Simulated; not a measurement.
## H_i (bond centre, by O) in K2MoO4 (C2/m), charge 0

One charge state (0) of a hydrogen interstitial in K2MoO4 (C2/m), run in a cell of 56 host atoms with 1 H put in.

Calculated with an electronic-structure code; plane-wave PAW DFT, PBEsol; relaxation and single points of a defect supercell.

### Step 1. Starting point

The cell holds 57 atoms: 16 K, 8 Mo, 32 O and 1 H. Cell: a = 9.638 Å, b = 11.282 Å, c = 13.703 Å, α = 44.1°, β = 91.4°, γ = 81.4°. It derives from K2MoO4 (space group C2/m). Nearest the centre at fractional (0.436, 0.715, 0.445): H57 at 0.00 Å, Mo23 at 0.88 Å, O29 at 0.89 Å, O55 at 2.21 Å, O36 at 2.23 Å, O43 at 2.23 Å, K14 at 3.08 Å, K9 at 3.09 Å.

Known beforehand: the electronic dielectric constant, (2.71, 2.75, 2.72), and the static one, principal values (5.40, 6.49, 13.84), from a response run on this crystal (DFPT, PBEsol) at that run's own cell.

The cell's shortest repeat is 9.6 Å.

The total moment is held at 1 μB.

### Step 2. Relaxing the atoms, PBEsol

Each atom starts 0.05 Å or so off its site in a random direction. Forces are taken at one point at (¼, ¼, ¼). The electron count is odd, so at least one spin is unpaired; this run locks the moment at 1 μB.

Input file q0_M1.relax/input.yaml:

```yaml
crystal:
  lattice:
    - [-3.24276049, 6.0559037, 6.76040207]
    - [9.04886798, 0.0, 6.73828767]
    - [12.29162847, 6.0559037, -0.0221144]
  atoms:
    - { symbol: K, position: [0.13761593, 0.62723073, 0.36238407] }
    - { symbol: K, position: [0.13761593, 0.62723073, 0.86238407] }
    - { symbol: K, position: [0.63761593, 0.12723073, 0.36238407] }
    - { symbol: K, position: [0.63761593, 0.12723073, 0.86238407] }
    - { symbol: K, position: [0.36238407, 0.87276927, 0.13761593] }
    - { symbol: K, position: [0.36238407, 0.87276927, 0.63761593] }
    - { symbol: K, position: [0.86238407, 0.37276927, 0.13761593] }
    - { symbol: K, position: [0.86238407, 0.37276927, 0.63761593] }
    - { symbol: K, position: [0.20372179, 0.04731594, 0.29627821] }
    - { symbol: K, position: [0.20372179, 0.04731594, 0.79627821] }
    - { symbol: K, position: [0.70372179, 0.54731594, 0.29627821] }
    - { symbol: K, position: [0.70372179, 0.54731594, 0.79627821] }
    - { symbol: K, position: [0.29627821, 0.45268406, 0.20372179] }
    - { symbol: K, position: [0.29627821, 0.45268406, 0.70372179] }
    - { symbol: K, position: [0.79627821, 0.95268406, 0.20372179] }
    - { symbol: K, position: [0.79627821, 0.95268406, 0.70372179] }
    - { symbol: Mo, position: [0.47504714, 0.29941831, 0.02495286] }
    - { symbol: Mo, position: [0.47504714, 0.29941831, 0.52495286] }
    - { symbol: Mo, position: [0.97504714, 0.79941831, 0.02495286] }
    - { symbol: Mo, position: [0.97504714, 0.79941831, 0.52495286] }
    - { symbol: Mo, position: [0.02495286, 0.20058169, 0.47504714] }
    - { symbol: Mo, position: [0.02495286, 0.20058169, 0.97504714] }
    - { symbol: Mo, position: [0.52495286, 0.70058169, 0.47504714] }
    - { symbol: Mo, position: [0.52495286, 0.70058169, 0.97504714] }
    - { symbol: O, position: [0.41436176, 0.51096924, 0.34694589] }
    - { symbol: O, position: [0.41436176, 0.51096924, 0.84694589] }
    - { symbol: O, position: [0.91436176, 0.01096924, 0.34694589] }
    - { symbol: O, position: [0.91436176, 0.01096924, 0.84694589] }
    - { symbol: O, position: [0.34694589, 0.72772311, 0.41436176] }
    - { symbol: O, position: [0.34694589, 0.72772311, 0.91436176] }
    - { symbol: O, position: [0.84694589, 0.22772311, 0.41436176] }
    - { symbol: O, position: [0.84694589, 0.22772311, 0.91436176] }
    - { symbol: O, position: [0.08563824, 0.98903076, 0.15305411] }
    - { symbol: O, position: [0.08563824, 0.98903076, 0.65305411] }
    - { symbol: O, position: [0.58563824, 0.48903076, 0.15305411] }
    - { symbol: O, position: [0.58563824, 0.48903076, 0.65305411] }
    - { symbol: O, position: [0.15305411, 0.77227689, 0.08563824] }
    - { symbol: O, position: [0.15305411, 0.77227689, 0.58563824] }
    - { symbol: O, position: [0.65305411, 0.27227689, 0.08563824] }
    - { symbol: O, position: [0.65305411, 0.27227689, 0.58563824] }
    - { symbol: O, position: [0.13656592, 0.22467252, 0.36343408] }
    - { symbol: O, position: [0.13656592, 0.22467252, 0.86343408] }
    - { symbol: O, position: [0.63656592, 0.72467252, 0.36343408] }
    - { symbol: O, position: [0.63656592, 0.72467252, 0.86343408] }
    - { symbol: O, position: [0.36343408, 0.27532748, 0.13656592] }
    - { symbol: O, position: [0.36343408, 0.27532748, 0.63656592] }
    - { symbol: O, position: [0.86343408, 0.77532748, 0.13656592] }
    - { symbol: O, position: [0.86343408, 0.77532748, 0.63656592] }
    - { symbol: O, position: [0.47534799, 0.14239928, 0.02465201] }
    - { symbol: O, position: [0.47534799, 0.14239928, 0.52465201] }
    - { symbol: O, position: [0.97534799, 0.64239928, 0.02465201] }
    - { symbol: O, position: [0.97534799, 0.64239928, 0.52465201] }
    - { symbol: O, position: [0.02465201, 0.35760072, 0.47534799] }
    - { symbol: O, position: [0.02465201, 0.35760072, 0.97534799] }
    - { symbol: O, position: [0.52465201, 0.85760072, 0.47534799] }
    - { symbol: O, position: [0.52465201, 0.85760072, 0.97534799] }
    - { symbol: H, position: [0.436133, 0.714567, 0.4445] }
  host:
    repeats: [1, 1, 1]
    atoms:
      - { symbol: K, position: [0.13761593, 0.62723073, 0.36238407] }
      - { symbol: K, position: [0.13761593, 0.62723073, 0.86238407] }
      # ... 54 more atoms of the perfect host
basis:
  ecutwfc: 420
  xc_grid: 2
hamiltonian:
  xc: pbesol
kpoints:
  mp_grid: { grid: [1, 1, 1], shift: [0.25, 0.25, 0.25] }
magnetization:
  spin_polarized: true
  initial_magnetization: 1
  spin_locking: { lock_magnetization: hard }
scf:
  occupations: { method: fixed }
  max_iter: 60
output:
  forces: true
  charged_corrections:
    epsilon: [2.71, 2.75, 2.72]
    static_epsilon: [[6.43, 0.0, -0.24], [0.0, 13.84, 0.0], [-0.24, 0.0, 5.46]]
    defect_position: [0.436133, 0.714567, 0.4445]
relax:
  f_tol: 0.02
  max_steps: 80
  random_displacement: { amplitude: 0.05, seed: 5691 }
checkpoint:
  write: "../q0_M1.relax.run"
  compress: false
  write_wavefunctions: true
  write_every: 100000
```

Command:

```
$ dft run input.yaml --threads 4 --pin off --max-ram 7536MiB --backend cpu --events-out ev --progress --plain --runs-dir out
```

Numbers of over 12 decimals in the logs are rounded to 6 here.

Output:

```text
[... repeated set-up lines and file paths are left out, and long positions are rounded to six places ...]
Engine: dft, aarch64-unknown-linux-gnu
Pseudopotentials: kind: paw
Pseudopotential: K, paw, valence charge 9, recommended cutoff 420 eV (normal), K.paw
Pseudopotential: Mo, paw, valence charge 14, recommended cutoff 420 eV (normal), Mo.paw
Pseudopotential: O, paw, valence charge 6, recommended cutoff 420 eV (normal), O.paw
Pseudopotential: H, paw, valence charge 1, recommended cutoff 420 eV (normal), H.paw
Functional definition: PBEsol
  exchange = pbesol_x
  correlation = pbesol_c
Crystal: 57 atoms, lattice volume = 1005.578 Å³
Basis set: ecut = 420 eV, 19613 PW (Γ), exchange–correlation on 144×160×192 points (8 copies of the dense FFT grid, shifted against one another)
Bands: 282, of which v1, the nominal top of the filled ones, is band 225 counted from 1 (224 counted from 0)
Symmetry: 1 space group operations
k-points: 1
Non-local potential: K, projectors of the file, l = 0: 3, l = 1: 2, l = 2: 2
Non-local potential: Mo, projectors of the file, l = 0: 3, l = 1: 2, l = 2: 2, l = 3: 1
Non-local potential: O, projectors of the file, l = 0: 2, l = 1: 2, l = 2: 1
Non-local potential: H, projectors of the file, l = 0: 2, l = 1: 1
PAW form: soft (Blöchl's): semilocal exchange-correlation on the pseudo side does not see the compensation charge
PAW frozen core: K, regenerated for the run's functional, and the local potential with it (the file was generated under x = pbe(κ = 0.804, μ = 0.219515), c = pbe(β = 0.066725))
PAW frozen core: Mo, regenerated for the run's functional, and the local potential with it (the file was generated under x = pbe(κ = 0.804, μ = 0.219515), c = pbe(β = 0.066725))
PAW frozen core: O, regenerated for the run's functional, and the local potential with it (the file was generated under x = pbe(κ = 0.804, μ = 0.219515), c = pbe(β = 0.066725))
PAW one-centre angular grid: K, 110 points (default); XC on 64 Gauss nodes
PAW one-centre angular grid: Mo, 590 points (default); XC on 64 Gauss nodes
PAW one-centre angular grid: O, 110 points (default); XC on 64 Gauss nodes
PAW one-centre angular grid: H, 110 points (default); XC on 64 Gauss nodes
Initial density: superposition of atomic densities (chi_scale 0.1, normalization cell, long waves kept (reshape's long-wave potential 0.08 eV rms))
Starting moments: Σ|m| = 1 μB on 57 of 57 sites
Initial wavefunctions: pseudopotential atomic-orbital guess
Functional: x = pbesol(κ = 0.804, μ = 0.123457), c = pbesol(β = 0.046)
SCF iter   1: F=—  HF=-81469.794912 eV  |F-HF|=—  |Δ(HF+E_count)|=         —  Δρ=4.99e-2 (↑4.96e-2 ↓4.99e-2)  dr2=2.18e2  dr2_m=7.64e-3  M=1.000 μB ∫|m|=1.006 μB  β_m=0.30  ethr=3.10e-3  ⟨swp⟩=6.0  Hψ=1896  notcnv=0  defer=108
preconditioner: auto → Resta (q_TF=auto, 2.385 Å⁻¹)  ε∞=3.3  [insulator: Δε(μ)=0.729 eV  Ē_g=14.322 eV  n_scr=232 (ndim 8)  ℏωp=21.9 eV  f_vac=0.001  ε∞_Penn≈3.3]
spin=Collinear: Resta preconditioning applied to the charge; magnetization (m = ρ↑ − ρ↓) channel mixes plain (no charge-response kernel on spin).
SCF iter   2: F=—  HF=-81425.544038 eV  |F-HF|=—  |Δ(HF+E_count)|=    4.43e1  Δρ=2.66e-2 (↑2.66e-2 ↓2.54e-2)  dr2=4.56e1  dr2_m=2.95e-1  M=1.000 μB ∫|m|=1.052 μB  β_m=0.39  ethr=3.10e-3  ⟨swp⟩=4.0  Hψ=1069  notcnv=0  defer=110
SCF iter   3: F=—  HF=-81413.738099 eV  |F-HF|=—  |Δ(HF+E_count)|=    1.18e1  Δρ=1.39e-2 (↑1.39e-2 ↓1.15e-2)  dr2=1.06e1  dr2_m=1.09e-1  M=1.000 μB ∫|m|=1.050 μB  β_m=0.43  ethr=3.10e-3  ⟨swp⟩=4.5  Hψ=1595  notcnv=0  defer=97
SCF iter   4: F=—  HF=-81412.464627 eV  |F-HF|=—  |Δ(HF+E_count)|=    1.27e0  Δρ=1.01e-2 (↑1.01e-2 ↓6.95e-3)  dr2=4.10e0  dr2_m=1.16e-1  M=1.000 μB ∫|m|=1.071 μB  β_m=0.43  ethr=2.37e-3  ⟨swp⟩=4.0  Hψ=807  notcnv=0  defer=110
SCF iter   5: F=—  HF=-81411.722352 eV  |F-HF|=—  |Δ(HF+E_count)|=   7.42e-1  Δρ=5.58e-3 (↑5.58e-3 ↓3.47e-3)  dr2=8.57e-1  dr2_m=5.28e-2  M=1.000 μB ∫|m|=1.081 μB  β_m=0.60  ethr=9.13e-4  ⟨swp⟩=3.5  Hψ=807  notcnv=0  defer=109
SCF iter   6: F=—  HF=-81411.676626 eV  |F-HF|=—  |Δ(HF+E_count)|=   4.57e-2  Δρ=3.12e-3 (↑3.12e-3 ↓2.92e-3)  dr2=3.87e-1  dr2_m=2.44e-3  M=1.000 μB ∫|m|=1.068 μB  β_m=0.55  ethr=1.91e-4  ⟨swp⟩=4.5  Hψ=1233  notcnv=0  defer=111
SCF iter   7: F=—  HF=-81411.639516 eV  |F-HF|=—  |Δ(HF+E_count)|=   3.71e-2  Δρ=8.26e-4 (↑8.26e-4 ↓8.17e-4)  dr2=2.83e-2  dr2_m=2.18e-4  M=1.000 μB ∫|m|=1.062 μB  β_m=0.66  ethr=8.61e-5  ⟨swp⟩=3.0  Hψ=881  notcnv=0  defer=110
SCF iter   8: F=—  HF=-81411.652584 eV  |F-HF|=—  |Δ(HF+E_count)|=   1.31e-2  Δρ=6.48e-4 (↑6.41e-4 ↓6.48e-4)  dr2=1.93e-2  dr2_m=7.96e-5  M=1.000 μB ∫|m|=1.061 μB  β_m=0.56  ethr=6.29e-6  ⟨swp⟩=3.0  Hψ=949  notcnv=0  defer=111
SCF iter   9: F=—  HF=-81411.651944 eV  |F-HF|=—  |Δ(HF+E_count)|=   6.40e-4  Δρ=2.89e-4 (↑2.89e-4 ↓1.81e-4)  dr2=1.82e-3  dr2_m=1.65e-4  M=1.000 μB ∫|m|=1.061 μB  β_m=0.68  ethr=4.31e-6  ⟨swp⟩=2.5  Hψ=833  notcnv=0  defer=111
SCF iter  10: F=—  HF=-81411.653271 eV  |F-HF|=—  |Δ(HF+E_count)|=   1.33e-3  Δρ=1.77e-4 (↑1.77e-4 ↓1.36e-4)  dr2=9.48e-4  dr2_m=3.98e-5  M=1.000 μB ∫|m|=1.061 μB  β_m=0.62  ethr=4.06e-7  ⟨swp⟩=2.0  Hψ=967  notcnv=0  defer=103
SCF iter  11: F=—  HF=-81411.653425 eV  |F-HF|=—  |Δ(HF+E_count)|=   1.55e-4  Δρ=5.09e-5 (↑5.09e-5 ↓4.92e-5)  dr2=9.38e-5  dr2_m=7.63e-7  M=1.000 μB ∫|m|=1.061 μB  β_m=0.61  ethr=2.11e-7  ⟨swp⟩=2.0  Hψ=873  notcnv=0  defer=106
SCF iter  12: F=—  HF=-81411.653474 eV  |F-HF|=—  |Δ(HF+E_count)|=   4.83e-5  Δρ=2.91e-5 (↑2.91e-5 ↓2.39e-5)  dr2=3.65e-5  dr2_m=8.85e-7  M=1.000 μB ∫|m|=1.061 μB  β_m=0.59  ethr=2.09e-8  ⟨swp⟩=2.0  Hψ=867  notcnv=0  defer=106
SCF iter  13: F=—  HF=-81411.653485 eV  |F-HF|=—  |Δ(HF+E_count)|=   1.08e-5  Δρ=1.15e-5 (↑1.15e-5 ↓1.05e-5)  dr2=5.26e-6  dr2_m=1.16e-7  M=1.000 μB ∫|m|=1.061 μB  β_m=0.66  ethr=2.23e-9  ⟨swp⟩=2.0  Hψ=1646  notcnv=0
SCF iter  14: F=—  HF=-81411.653489 eV  |F-HF|=—  |Δ(HF+E_count)|=   4.96e-6  Δρ=1.05e-5 (↑1.05e-5 ↓6.66e-6)  dr2=3.25e-6  dr2_m=1.62e-7  M=1.000 μB ∫|m|=1.061 μB  β_m=0.56  ethr=1.17e-9  ⟨swp⟩=3.5  Hψ=1415  notcnv=0
SCF iter  15: F=-81411.653490 eV  HF=-81411.653490 eV  |F-HF|=8.56e-9  |Δ(HF+E_count)|=   8.81e-8  Δρ=2.61e-6 (↑2.61e-6 ↓2.36e-6)  dr2=2.57e-7  dr2_m=8.15e-9  M=1.000 μB ∫|m|=1.061 μB  ethr=7.23e-10  ⟨swp⟩=3.0  Hψ=1328  notcnv=0
SCF 1 converged in 15 iterations: F = -81411.653490 eV  dr2 = 2.57e-7
  greatest PAW one-centre occupation: 1.004 electrons in one spin orbital (limit 2), on the Mo atom at site 22 (counted from 0), in its partial waves of l = 1
[...]
relax step  10: F+E_penalty+E_count = -81435.05867771 eV  Δ(F+E_penalty+E_count) = -3.050e-1 eV  max|allowed force component| = 1.002e0 eV/Å  Δτ_max = 0.1946 Å  (7 SCF iters, dr2 threshold 1.00e-4 eV, accepted)
relax step  11: F+E_penalty+E_count = -81435.20728767 eV  Δ(F+E_penalty+E_count) = -1.486e-1 eV  max|allowed force component| = 3.866e-1 eV/Å  Δτ_max = 0.1949 Å  (7 SCF iters, dr2 threshold 1.00e-4 eV, accepted)
relax step  12: F+E_penalty+E_count = -81435.26722974 eV  Δ(F+E_penalty+E_count) = -5.994e-2 eV  max|allowed force component| = 8.106e-1 eV/Å  Δτ_max = 0.1931 Å  (8 SCF iters, dr2 threshold 2.23e-5 eV, accepted)
relax step  13: F+E_penalty+E_count = -81435.34582741 eV  Δ(F+E_penalty+E_count) = -7.860e-2 eV  max|allowed force component| = 6.075e-1 eV/Å  Δτ_max = 0.1945 Å  (6 SCF iters, dr2 threshold 9.79e-5 eV, accepted)
relax step  14: F+E_penalty+E_count = -81435.37774821 eV  Δ(F+E_penalty+E_count) = -3.192e-2 eV  max|allowed force component| = 2.694e-1 eV/Å  Δτ_max = 0.1952 Å  (8 SCF iters, dr2 threshold 1.00e-4 eV, accepted)
relax step  15: F+E_penalty+E_count = -81435.39713202 eV  Δ(F+E_penalty+E_count) = -1.938e-2 eV  max|allowed force component| = 1.047e-1 eV/Å  Δτ_max = 0.0619 Å  (7 SCF iters, dr2 threshold 1.43e-5 eV, accepted)
relax step  16: F+E_penalty+E_count = -81435.40391729 eV  Δ(F+E_penalty+E_count) = -6.785e-3 eV  max|allowed force component| = 1.275e-1 eV/Å  Δτ_max = 0.0321 Å  (8 SCF iters, dr2 threshold 1.66e-6 eV, accepted)
relax step  17: F+E_penalty+E_count = -81435.40082833 eV  Δ(F+E_penalty+E_count) = +3.089e-3 eV  max|allowed force component| = 1.672e-1 eV/Å  Δτ_max = 0.1342 Å  (9 SCF iters, dr2 threshold 2.46e-6 eV, rejected (line search))
relax step  18: F+E_penalty+E_count = -81435.41024001 eV  Δ(F+E_penalty+E_count) = -6.323e-3 eV  max|allowed force component| = 4.166e-2 eV/Å  Δτ_max = 0.0644 Å  (10 SCF iters, accepted)
relax step  19: F+E_penalty+E_count = -81435.41242312 eV  Δ(F+E_penalty+E_count) = -2.183e-3 eV  max|allowed force component| = 8.139e-2 eV/Å  Δτ_max = 0.0641 Å  (10 SCF iters, accepted)
relax step  20: F+E_penalty+E_count = -81435.07484043 eV  Δ(F+E_penalty+E_count) = +3.376e-1 eV  max|allowed force component| = 2.096e0 eV/Å  Δτ_max = 0.1500 Å  (13 SCF iters, dr2 threshold 7.07e-7 eV, rejected (line search))
relax step  21: F+E_penalty+E_count = -81435.41371870 eV  Δ(F+E_penalty+E_count) = -1.296e-3 eV  max|allowed force component| = 5.688e-2 eV/Å  Δτ_max = 0.0249 Å  (11 SCF iters, accepted)
relax step  22: F+E_penalty+E_count = -81435.41412006 eV  Δ(F+E_penalty+E_count) = -4.014e-4 eV  max|allowed force component| = 3.690e-2 eV/Å  Δτ_max = 0.0147 Å  (7 SCF iters, dr2 threshold 1.58e-6 eV, accepted)
relax step  23: F+E_penalty+E_count = -81435.41458838 eV  Δ(F+E_penalty+E_count) = -4.683e-4 eV  max|allowed force component| = 1.136e-2 eV/Å  Δτ_max = 0.0071 Å  (7 SCF iters, dr2 threshold 5.73e-7 eV, accepted)
iter 1 solved again at ethr=2.71e-11 eV; its pass at ethr=3.10e-3 eV (dr2=1.22e-7 eV) is discarded
SCF iter   1: F=—  HF=-81435.414588 eV  |F-HF|=—  |Δ(HF+E_count)|=         —  Δρ=1.63e-6 (↑1.63e-6 ↓1.60e-6)  dr2=1.22e-7  dr2_m=4.05e-10  M=1.000 μB ∫|m|=1.059 μB  β_m=0.30  ethr=2.71e-11  ⟨swp⟩=1.0  Hψ=1362  notcnv=0  defer=98
SCF iter   2: F=-81435.414588 eV  HF=-81435.414588 eV  |F-HF|=6.28e-8  |Δ(HF+E_count)|=   3.34e-8  Δρ=1.20e-6 (↑1.20e-6 ↓1.17e-6)  dr2=7.49e-8  dr2_m=2.55e-10  M=1.000 μB ∫|m|=1.059 μB  ethr=2.23e-11  ⟨swp⟩=2.0  Hψ=1313  notcnv=0
SCF 24 converged in 2 iterations: F = -81435.414588 eV  dr2 = 7.49e-8
relax step  24: F+E_penalty+E_count = -81435.41458840 eV  Δ(F+E_penalty+E_count) = -1.644e-8 eV  max|allowed force component| = 1.136e-2 eV/Å  Δτ_max = 0.0000 Å  (2 SCF iters, accepted)
NSCF: frozen V_eff on 1 k-points
the band table was solved once a step of the walk had ended and its energy, with any forces and stress, was formed, with the checks that follow a solve (2346 applications of the Hamiltonian). They found nothing against the state; [...]
SCF converged after 2 iterations
Magnetization: 1.0000 μB (225.0000 up, 224.0000 down)
Absolute magnetization: 1.0644 μB (∫|ρ↑−ρ↓|, with the PAW one-centre terms)
Spin contamination: 0.0019 ħ² per cell (⟨S²⟩ above its minimum at these occupations)
Per-site moments (μB) at R_I (Å): [(-4.655554280681831e-6, 1.088631), (8.607686462170328e-6, 1.099855), (0.000389845, 1.135785), [... 54 left out ...]
Free energy (F): -81435.414588 eV
Harris-Foulkes:  -81435.414588 eV  (|F-HF|=6.28e-8)
Internal energy: -81435.414588 eV  (E = F + TS)
E sigma→0 (E₀):  -81435.414588 eV
Fermi energy:    7.296808 (↑ 7.296808, ↓ 3.690501) eV
--- Per-component energies (eV) ---
  E_band       = -4229.302027
  E_kinetic    = 13161.999979
  E_local      = -36289.536977  (includes V_loc(G=0)·N_el)
  E_nonlocal   = 2907.227283
  E_hartree    = 13089.128019
  E_xc         = -5921.668950
  E_vxc        = -7429.528860  (∫ρ·V_xc dr)
  E_paw        = -42200.834869  (= ΣΔE_a)
  E_vpaw       = -2757.798662  (= ΣTr[D̂ρ^β])
  E_aug_tail   = 0.077362  (compensation charges beyond the density's cutoff)
  E_ewald      = -26186.336205
  E_core_change = 4.529770  (= ΣΔE_core)
  E_smearing   = -0.000000  (= −TS)
  E_closure    = -0.000000  (closes the sum)
  Σ components = -81435.414588   (vs F -81435.414588, Δ=0.00e0)
--- Forces (eV/Å), atoms counted from 1 ---
  atom   1  K      0.00007274     0.00191006     0.00129636
  atom   2  K     -0.00059385     0.00042891    -0.00001992
  [... 2 atoms left out ...]
  atom   5  K     -0.00359814    -0.00158833    -0.00044245
  [... 3 atoms left out ...]
  atom   9  K      0.00137492    -0.00034393     0.00140733
  [... 4 atoms left out ...]
  atom  14  K      0.00013853     0.00094501    -0.00198073
  [... 8 atoms left out ...]
  atom  23  Mo    -0.00499981     0.01135576     0.00057082
  [... 1 atom left out ...]
  atom  25  O     -0.00147504    -0.00587456     0.00113580
  [... 3 atoms left out ...]
  atom  29  O      0.00171545    -0.01033730    -0.00681157
  [... 6 atoms left out ...]
  atom  36  O     -0.00045279    -0.00802109    -0.00182927
  [... 6 atoms left out ...]
  atom  43  O      0.00735054    -0.00055405     0.00019422
  [... 11 atoms left out ...]
  atom  55  O      0.00593661     0.00064150     0.00765767
  [... 1 atom left out ...]
  atom  57  H     -0.00154389     0.00299601     0.00083173
  max |Σ_I F_I| component: 4.11e-5 eV/Å
--- Band table (eV) ---
  k-point 0 ↑: bands = ["-56.8072", "-56.6432", "-56.6017", "-56.5981", [... 274 left out ...] "12.0560", "12.0856", "12.1187", "12.1472"]
  k-point 0 ↓: bands = ["-56.8043", "-56.6431", "-56.6010", "-56.5977", [... 274 left out ...] "12.0663", "12.0964", "12.1245", "12.1622"]
--- Relaxed structure (24 steps of the walk, 22 accepted, 0 SCFs on fresh bases) ---
  F+E_penalty+E_count = -81435.41458840 eV   max|allowed force component| = 1.136e-2 eV/Å
  atoms:
    - { symbol: K, position: [0.107137, 0.646449, 0.346882] }
    - { symbol: K, position: [0.141333, 0.625869, 0.867590] }
    [... 2 atoms left out ...]
    - { symbol: K, position: [0.351931, 0.905985, 0.106209] }
    [... 3 atoms left out ...]
    - { symbol: K, position: [0.219486, 0.033291, 0.306745] }
    [... 4 atoms left out ...]
    - { symbol: K, position: [0.297895, 0.461733, 0.702538] }
    [... 8 atoms left out ...]
    - { symbol: Mo, position: [0.548600, 0.692728, 0.481560] }
    [... 1 atom left out ...]
    - { symbol: O, position: [0.398359, 0.523883, 0.361321] }
    [... 3 atoms left out ...]
    - { symbol: O, position: [0.362358, 0.744818, 0.380018] }
    [... 6 atoms left out ...]
    - { symbol: O, position: [0.614954, 0.490284, 0.665091] }
    [... 6 atoms left out ...]
    - { symbol: O, position: [0.668534, 0.701176, 0.380882] }
    [... 11 atoms left out ...]
    - { symbol: O, position: [0.493631, 0.857939, 0.476155] }
    [... 1 atom left out ...]
    - { symbol: H, position: [0.375367, 0.653176, 0.381692] }
```

Wall time 12 min (4 threads of Arm Neoverse V1, shared host); peak memory 3.2 GiB.

(Part 1 of 2 ends here.)

[Logs are printed without paths, hosts, clocks, repeated set-up lines and the standing remarks that a program may print on its own settings, such as how far it seeks lower states.]

[Hosts, paths, dates, database ids (printed as entryN), source tags and the programs' standing remarks are cut or masked in the printed files.]

[A defect's name tells the site on which it was built; relaxed atoms can leave that site.]

[For some hosts the program warned that the k-mesh of the response run may be too coarse for force constants and the static dielectric constant; such warnings are not shown here.]
